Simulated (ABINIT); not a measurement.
# C (Diamond): zero-point renormalisation of the gap, part 2 of 2

Aim: how phonons shift the band gap of C (Diamond), at zero temperature and above.

ABINIT 10.8.3; DFT LDA, scalar-relativistic, plane waves, PseudoDojo norm-conserving pseudopotentials.

So far, highest frequency (cm⁻¹): step 8 (interpolated phonon bands) 1342. The relaxed cell has a = 3.538 Å (conventional setting).

## (12) Band edges against temperature

Fan and Debye-Waller terms are first summed on the solved q mesh alone.

Contents of zpr.abi:

```
# electron-phonon self-energy
optdriver 7
eph_task 4
getwfk_filepath "nscfo_WFK"
getddb_filepath "all_DDB"
getdvdb_filepath "all_DVDB"
getpot_filepath "gso_POT"
eph_stern 1
ddb_ngqpt 4 4 4
eph_ngqpt_fine 4 4 4
eph_intmeth 1
zcut 0.1 eV
tmesh 0.0 100.0 9
gw_qprange 0
symsigma 1
eph_np_pqbks 1 16 1 1 1
dipquad 0
quadquad 0
prtphdos 0
ph_nqpath 0

# basis, mesh and filling
ecut 37.0
ngkpt 24 24 24
nshiftk 1
shiftk 0.0 0.0 0.0
istwfk *1
occopt 1
nband 10
nstep 100
diemac 9.0
prtebands 0
prtgsr 0
useylm 1

# cell and atoms
acell 3*1.0 Angstrom
rprim 
    -1.768859751 0.0 1.768859751
    0.0 1.768859751 1.768859751
    -1.768859751 1.768859751 0.0
ntypat 1
znucl 6
natom 2
typat 1 1
xred 
    0.5 0.5 0.5
    0.25 0.25 0.25
pp_dirpath "./pseudo"
pseudos "C.upf"
```

On the command line:

```
OMP_NUM_THREADS=1 mpirun -n 16 abinit zpr.abi > zpr.log
```

It took 2.5 s on 16 MPI ranks of Arm Neoverse V2, shared host; 38 s of CPU time.

Numbers from this step:

- Kohn-Sham gap on the mesh: 4.201 eV
- zero-point shift of the gap: -357 meV
- shift of the gap at 300 K: -360 meV

At zero temperature. Terms at the band edges:

```tsv
edge	k (fractions)	Kohn-Sham level (eV)	Fan (meV)	Debye-Waller (meV)	sum (meV)	Z
valence top	0 0 0	10.41	-1531	1712	181	0.8
conduction bottom	0.375 0.375 0	14.61	-669	493	-176	0.944
```

Electron-phonon part alone, no thermal expansion. Change of the gap against temperature:

```tsv
temperature (K)	on the mass shell (meV)	linearised quasiparticle (meV)
0	-357	-311
100	-357	-311
200	-357	-312
300	-360	-314
400	-368	-320
500	-381	-330
600	-399	-343
700	-419	-358
800	-443	-376
```

At 0 K, on the mass shell, the valence top moves by +181 meV and the conduction bottom by -176 meV; Fan and Debye-Waller terms largely cancel.

## (13) Electron-phonon self-energy

The sum is carried to a 12×12×12 mesh with interpolated potentials, at a broadening of 0.1 eV.

zpr.abi, as its differences from that of step 12:

```diff
@@ -9,3 +9,3 @@
 ddb_ngqpt 4 4 4
-eph_ngqpt_fine 4 4 4
+eph_ngqpt_fine 12 12 12
 eph_intmeth 1
```

Run time: 8.4 s. Hardware: 16 MPI ranks.

Numbers from this step:

```yaml
zero_point_shift_of_the_gap: -322 meV
shift_of_the_gap_at_300_k: -328 meV
```

At zero temperature. Terms at the band edges:

```tsv
edge	k (fractions)	Kohn-Sham level (eV)	Fan (meV)	Debye-Waller (meV)	sum (meV)	Z
valence top	0 0 0	10.41	-1641	1768	128	0.922
conduction bottom	0.375 0.375 0	14.61	-704	509	-194	0.922
```

At 0 K, on the mass shell, the valence top moves by +128 meV and the conduction bottom by -194 meV; Fan and Debye-Waller terms largely cancel.

## (14) Electron-phonon self-energy

The sum is carried to a 24×24×24 mesh with interpolated potentials, at a broadening of 0.1 eV.

zpr.abi, as its differences from that of step 13:

```diff
@@ -9,3 +9,3 @@
 ddb_ngqpt 4 4 4
-eph_ngqpt_fine 12 12 12
+eph_ngqpt_fine 24 24 24
 eph_intmeth 1
```

Wall time 31 s (16 MPI ranks).

Numbers from this step:

- shift of the gap at 300 K: -329 meV

At zero temperature. Terms at the band edges:

```tsv
edge	k (fractions)	Kohn-Sham level (eV)	Fan (meV)	Debye-Waller (meV)	sum (meV)	Z
valence top	0 0 0	10.41	-1647	1774	127	0.922
conduction bottom	0.375 0.375 0	14.61	-706	511	-195	0.919
```

At 0 K, on the mass shell, the valence top moves by +127 meV and the conduction bottom by -195 meV; Fan and Debye-Waller terms largely cancel.

## (15) Electron-phonon self-energy

On the same mesh the broadening is made smaller; the limit of no broadening needs ever denser meshes.

zpr.abi, as its differences from that of step 14:

```diff
@@ -11,3 +11,3 @@
 eph_intmeth 1
-zcut 0.1 eV
+zcut 0.02 eV
 tmesh 0.0 100.0 9
```

It took 32 s on 16 MPI ranks; 8.4 min of CPU time.

Read from the output:

```
zero-point shift of the gap : -325 meV
shift of the gap at 300 K   : -332 meV
```

At zero temperature. Terms at the band edges:

```tsv
edge	k (fractions)	Kohn-Sham level (eV)	Fan (meV)	Debye-Waller (meV)	sum (meV)	Z
valence top	0 0 0	10.41	-1646	1774	129	0.914
conduction bottom	0.375 0.375 0	14.61	-707	511	-196	0.911
```

At 0 K, on the mass shell, the valence top moves by +129 meV and the conduction bottom by -196 meV; Fan and Debye-Waller terms largely cancel.

## (16) The sums compared

A converged shift doesn't depend on mesh or broadening.

On the mass shell; meshes finer than the solved one use interpolated potentials. Shifts by mesh:

```tsv
q mesh of the sum	broadening (eV)	shift at 0 K (meV)	shift at 300 K (meV)	CPU time (s)
4x4x4	0.1	-357	-360	37.8
12x12x12	0.1	-322	-328	132.7
24x24x24	0.1	-322	-329	495.6
24x24x24	0.02	-325	-332	503.5
```

## (17) What came out

| Quantity | Value |
| --- | --- |
| space group after relaxation | Fd-3m |
| volume per atom | 5.53 Å³ |
| highest optical zone-centre mode (no LO-TO term) | 1322 cm⁻¹ |
| mean high-frequency dielectric constant | 5.71 |
| q mesh | 4×4×4 |
| lowest mode on the q mesh (acoustic ones at the zone centre apart) | 411.7 cm⁻¹ |
| zero-point energy per atom | 183.7 meV |
| heat capacity at 300 K | 6.12 J/(mol atoms K) |
| vibrational entropy at 300 K | 2.36 J/(mol atoms K) |
| Kohn-Sham gap on the mesh | 4.20 eV |
| zero-point shift of the gap | -325 meV |
| shift of the gap at 300 K | -332 meV |
| imaginary modes on the q mesh | none |

What this shows: Electron-phonon coupling alone, on the mass shell and without the expansion of the lattice, changes the 4.20 eV Kohn-Sham gap of C (Diamond) by -325 meV at 0 K and by -332 meV at 300 K, in the last sum; the other sums gave -357, -322 and -322 meV at 0 K. At the LDA level the optical modes of C (Diamond) at the zone centre lie at 1322 cm⁻¹. The base run prints -1.1 GPa, mostly the error of a finite basis; the relaxation, with a smoothed and higher cutoff, had brought the cell to rest. These are harmonic frequencies at zero temperature: anharmonic shifts and linewidths and thermal expansion are left out.

Calculation against experiment:

```
                                      quantity  measured  LDA PseudoDojo norm-conserving, ABINIT
                        lattice constant a (Å)   3.56718                          3.538 (-0.8 %)
Raman mode, first-order Raman line of … (cm⁻¹)    1332.6                           1322 (-0.8 %)
```

Measured values from pmc:9813686 (2023) and pmc:6915693 (2019).

How well it matches: The lattice constant a is off by -0.8 %: fair agreement. The Raman mode is off by -0.8 %: good agreement. The grades are ours: good and fair within 0.7 and 1.5 % for the lattice constant a and 3 and 7 % for the Raman mode. 1 further measured lines are left out: they lack a usable label, or no computed mode of their label or degeneracy could be paired (by label, or within 15 % without labels). Zero-point motion and thermal expansion (measured at up to 300 K) are not in the computed lattice constants and Raman mode.

[Host names and launcher messages were left out of these logs when they were recorded.]

[Logs are printed without paths, hosts, clocks, repeated set-up lines and the standing remarks that a program may print on its own settings, such as how far it seeks lower states.]

[Hosts, paths, dates, database ids (printed as entryN), source tags and the programs' standing remarks are cut or masked in the printed files.]
